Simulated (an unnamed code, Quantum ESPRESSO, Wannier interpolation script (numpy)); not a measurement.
# Turning the moments of MnIr, part 2 of 2

Aim: see how the Hall vector of MnIr follows the direction of the moments.

unnamed code; PBE, plane waves, spinors with spin–orbit coupling; Wannier interpolation.

So far. Step 5 (The state with spin–orbit coupling, the unnamed code): The run ends ferromagnetic, in the typed pattern. Step 6 (Overlaps and projections): The run wrote the overlaps, projections and energies for the next step.

## Step 7: Interpolation on dense meshes

Level of this step: Wannier interpolation of PBE plane-wave DFT on spinors with spin-orbit coupling, norm-conserving fully relativistic potentials; rigid bands, intrinsic parts; majority spin along the axis (Wannier interpolation script (numpy)).

The script again builds its own model from the overlaps and sums it.

berry.in

```
seed = w
model = projections
fermi_energy = 22.63159
temperature = 300
threads = 4
electrons = 16
moments = 1.465 0.000 -0.000  -0.050 0.000 0.000
meshes = 24 24 24  48 48 48  72 72 72
reduce_mesh = true
outer_window = 12.37 66.00
frozen_window = 12.37 25.63
subspace_iterations = 15
spread_steps = 150
start = atomic
l_leaves_out = 2 5  # p shells of the metals
broadening = 0.1
plane = -0.5 -0.0 -0.5  1 0 0  0 0 1
plane_points = 61
node_window = 0.2
node_mesh = 14
tight_binding_limit = true
bands_file = bands.tsv
path = 0 0 0  0.5 0.5 0.5  0.81164374 0.18835626 0.5  0.5 -0.18835626 0.18835626  0.5 -0 -0  0 0 0
check_window = 1.5
```

Command:

```
> python berry.py berry.in
```

The log of the run:

```text
Wannier interpolation of Berry-phase quantities

 bands 86, functions 36, k-points 216 (6 6 6), neighbours 8
 states in the outer window: 62 to 68; frozen: 20 to 24
 subspace: Omega_I = 27.0376 A^2 after 15 iterations; least singular value of the projections 5.54e-02; spread descent 70 steps; share on the trial orbitals 0.9904
 total spread 43.6226 A^2
   n      centre (A)                     spread (A^2)
   1    0.0000    0.0000    6.3598     1.5141
   2    0.0000    0.0000    6.3598     1.5141
   3    0.0000    0.0000    6.3598     1.9586
   4    0.0000    0.0000    6.3598     1.9586
   5    0.0000    0.0000    6.3598     1.8063
   6    0.0000    0.0000    6.3598     1.8063
[...]
sums are averaged over 4 operations of the point group (0 with time reversal)
 Fermi level of the model for 16 electrons at 300 K: 22.6663 eV (+35 meV from the typed one)

 bands on the path within 1.5 eV of the Fermi level: miss against the run's own, r.m.s. 2.3 meV, largest 12 meV (1264 levels)
 model ready after 44 s

 anomalous Hall conductivity at the Fermi level (S/cm)
   mesh            T = 0: yz          zx          xy    |  T: yz          zx          xy       seconds   points summed
   24   24   24       -185.1         0.0         0.0  |      -255.8         0.0         0.0       8.9     13824
   48   48   48       -142.8         0.0         0.0  |      -153.4         0.0         0.0      20.9     32400
   72   72   72       -118.2         0.0         0.0  |      -206.9         0.0         0.0      65.0    102816
 mesh 24 24 24: spin Hall z:xy x:yz y:zx    -293.8     -89.0      97.7; orbital    4446.9    4008.0    4446.1; Nernst  -1.233   0.000   0.000
 mesh 48 48 48: spin Hall z:xy x:yz y:zx    -302.8      94.4      73.4; orbital    4397.4    3975.5    4517.5; Nernst   0.373   0.000   0.000
 mesh 72 72 72: spin Hall z:xy x:yz y:zx    -321.0       8.7      69.9; orbital    4400.6    4005.0    4501.0; Nernst   0.183   0.000   0.000
 without the off-diagonal position elements, mesh 48 48 48, at T:      -150.9         0.0         0.0
 largest part removed by the averaging on the shifted mesh 24 24 24 (noise of model and mesh): ahc 40, shc 107, ohc 50

 at the Fermi level, T = 300 K: states below 15.999, density of states 2.092 /eV a cell
 anomalous Nernst conductivity yz zx xy (A/(m K)):     0.183     0.000     0.000
 plasma energies xx yy zz (eV):    7.426    7.447    5.697
 spin moment of the model (muB):    1.503    0.000    0.000
 orbital moment about the atoms (muB):   0.0200   0.0000   0.0000
 spin Hall conductivity ((hbar/e) S/cm); rows current, columns field
   x       112.8        0.0        0.0
             0.0     -152.1        8.7
             0.0     -162.4      -23.1
   y         0.0      287.8     -794.6
           340.4        0.0        0.0
            69.9        0.0        0.0
   z         0.0     -321.0      -54.9
            60.6        0.0        0.0
           -26.4        0.0        0.0
 orbital (atom-centred) Hall conductivity ((hbar/e) S/cm); rows current, columns field
   x       328.6        0.0        0.0
             0.0     -321.7     4005.0
             0.0    -4468.8       65.2
   y         0.0     -322.6    -4015.5
          -403.7        0.0        0.0
          4501.0        0.0        0.0
   z         0.0     4400.6       22.4
         -4560.5        0.0        0.0
            89.4        0.0        0.0
[...]
curvature map on 61 x 61 points: largest |Omega| x y z (A^2)      809.1      824.8     1030.3

 touching points of neighbouring bands within 0.2 eV: 40 found (11 s; the search isn't exhaustive)
    k (fractional)              lower band  E-EF (eV)  Chern number
   0.3675   0.3675   0.3676       19      -0.007 line or unresolved
  -0.4176  -0.4176  -0.4177       19      -0.160 line or unresolved
  -0.3461  -0.3461  -0.3462       19       0.070 line or unresolved
   0.4394   0.4394   0.4396       19      -0.198 line or unresolved
  -0.4157  -0.4157  -0.4160       21       0.121 line or unresolved
   0.4398   0.4398   0.4404       21       0.039 line or unresolved
  -0.4869  -0.4869  -0.4915       21      -0.112 line or unresolved
  -0.4878  -0.4878  -0.4890       19      -0.170 line or unresolved
   0.3711   0.3711   0.4410       20       0.132 line or unresolved
   0.2987   0.2987  -0.3472       16       0.004 line or unresolved
  -0.3959   0.2498   0.2576       16      -0.023       -1
   0.2498  -0.3959   0.2576       16      -0.023       +1
   0.0384   0.4873   0.2404       15      -0.062       +1
   0.4873   0.0384   0.2404       15      -0.062       -1
  -0.1191  -0.1847  -0.4872       17       0.080       +1
  -0.1847  -0.1191  -0.4872       17       0.080       -1
   0.4436  -0.1635   0.4439       13       0.127       +1
  -0.1635   0.4436   0.4439       13       0.127       -1
   0.4248  -0.4248   0.0000       14       0.095       -1
  -0.4248   0.4248   0.0000       14       0.095       +1
  -0.2498   0.3959  -0.2576       16      -0.023       -1
   0.3959  -0.2498  -0.2576       16      -0.023       +1
  -0.3496  -0.3496  -0.4102       20       0.199 line or unresolved
  -0.2153   0.2153   0.0000       16       0.005       -1
   0.2153  -0.2153   0.0000       16       0.005       +1
  -0.4232  -0.1147  -0.2035       18       0.035       +1
  -0.1147  -0.4232  -0.2035       18       0.035       -1
  -0.4040  -0.4040   0.4886       20       0.087 line or unresolved
  -0.4978   0.4994   0.4973       20      -0.143 line or unresolved
   0.4232   0.1147   0.2035       18       0.035       -1
   0.1147   0.4232   0.2035       18       0.035       +1
   0.4015   0.4015   0.4973       20       0.070 line or unresolved
  -0.4198  -0.2249  -0.2151       19      -0.111       +1
  -0.2249  -0.4198  -0.2151       19      -0.111       -1
   0.0676  -0.4789  -0.1533       15       0.066 line or unresolved
  -0.4789   0.0676  -0.1533       15       0.066 line or unresolved
   0.3105   0.3105  -0.3484       15      -0.132 line or unresolved
   0.2249   0.4198   0.2151       19      -0.111       +1
   0.4198   0.2249   0.2151       19      -0.111       -1
   0.1847   0.1191   0.4872       17       0.080       +1

 done after 170 s
```

The job ended after 2.8 min (4 threads of Arm Neoverse V2, shared host; peak memory 0.98 GiB; 8.7 min of CPU time).

Counting electrons on the dense mesh moves the Fermi energy by +35 meV from the typed one; the mesh and smearing of the self-consistent run and the miss of the model all enter. All sums of the script use the moved value.

The model follows the run's bands within 1.5 eV of the Fermi energy to 2.3 meV r.m.s. and 12 meV at worst, inside the 50 and 400 meV that were set as limits.

On the meshes from coarse to fine the Hall conductivity along the spin axis at 300 K reads -256, -153 and -207 S/cm. The last step changes it by about 26 %, so the sum is not converged.

On the meshes from coarse to fine the spin Hall component x:yz at 300 K reads -89, 94 and 9 (hbar/e) S/cm. The value is small, and the last step changes it by about 86.

T = 300 K, mesh [72, 72, 72]. The anomalous Hall conductivity, yz by shift of the Fermi energy, zero at the neutral filling:

shift of the Fermi energy (eV), anomalous Hall conductivity, yz (S/cm) and a bar from the least value:
```
    -1.50        615 ##############################
    -1.35        348 ##########################
    -1.20        -66 #####################
    -1.05        590 ##############################
    -0.95        447 ############################
    -0.80        501 ############################
    -0.65        314 ##########################
    -0.50         10 ######################
    -0.35       -392 #################
    -0.20       -396 #################
    -0.05       -217 ###################
     0.00       -207 ###################
     0.05       -227 ###################
     0.20        -96 #####################
     0.35       -163 ####################
     0.50       -661 #############
     0.65      -1654 
     0.80      -1666 
     0.95      -1538 ##
     1.05      -1089 ########
     1.20       -443 ################
     1.35       -166 ####################
     1.50         23 ######################
```

T = 300 K, mesh [72, 72, 72]. Spin Hall conductivity, x:yz against shift of the Fermi energy, zero at the neutral filling:

```tsv
shift of the Fermi energy (eV)	spin Hall conductivity, x:yz ((hbar/e) S/cm)
-1.50	-272
-1.40	85.1
-1.30	29.2
-1.20	66.6
-1.10	106
-1.00	98.8
-0.90	33.8
-0.80	-130
-0.65	51.1
-0.55	181
-0.45	208
-0.35	165
-0.25	-25.2
-0.15	-75.9
-0.05	-1.7
0.00	8.7
0.05	-52.2
0.15	-97.9
0.25	-69.7
0.35	-61.1
0.45	95.5
0.55	307
0.65	524
0.80	869
0.90	987
1.00	1090
1.10	1000
1.20	1046
1.30	1071
1.40	1203
1.50	1192
```

## Step 8: Trends

```tsv
run	Hall conductivity along the spin axis (S/cm)	miss along the path near the Fermi energy, r.m.s. (eV)	Hall vector (S/cm)	core-minutes
spin along (0.00, 0.00, 1.00)	-229	0.00232	(0, 0, -229)	–
spin along (1.00, 0.00, 0.00)	-207	0.00228	(-207, 0, 0)	32
```

## Step 9: What came out

```json
{
 "Hall conductivity along the spin axis, spin along (0.00, 0.00, 1.00)": "-229 S/cm, in doubt",
 "Hall conductivity along the spin axis, spin along (1.00, 0.00, 0.00)": "-207 S/cm, in doubt"
}
```

In words: The part along the spin axis is -229 and -207 S/cm for the axes in turn; the spread, 22, is no larger than the last mesh step of the sums (54), so no anisotropy is resolved. In doubt for spin along (0.00, 0.00, 1.00): the Hall value (not converged in the mesh) and the spin Hall value (not converged in the mesh; on the coarsest mesh the averaging over the point group removed a part that isn't small against it). In doubt for spin along (1.00, 0.00, 0.00): the Hall value (not converged in the mesh) and the spin Hall value (not converged in the mesh; on the coarsest mesh the averaging over the point group removed a part that isn't small against it). The key l_leaves_out is set in some of the runs alone, so the orbital Hall values in their logs rest on different operators. The free energy is lowest for spin along (1.00, 0.00, 0.00), by 0.68 meV a cell; on these meshes that difference is a rough guide at best. Only the intrinsic part is computed; wherever there are carriers, scattering adds side-jump and skew parts of either sign. The typed magnetic state was kept; it was not shown to be the lowest, and a real sample may order otherwise. The cell comes from a database of computed structures and need not be a phase that has been made.

[Logs and program files are shortened in this print: banners, set-up blocks, solver, clock and traceback lines can be left out without a mark of their own.]

[Logs are printed without paths, hosts, clocks, repeated set-up lines and the standing remarks that a program may print on its own settings, such as how far it seeks lower states.]

[Hosts, paths, dates, database ids (printed as entryN), source tags and the programs' standing remarks are cut or masked in the printed files.]

[Where a cell is said to come from a database of computed structures, the database is the Materials Project.]

[Lattice constants of own cells that a recipe calls measured were typed without a cited source.]

[This study's Quantum ESPRESSO runs used version 7.5.]
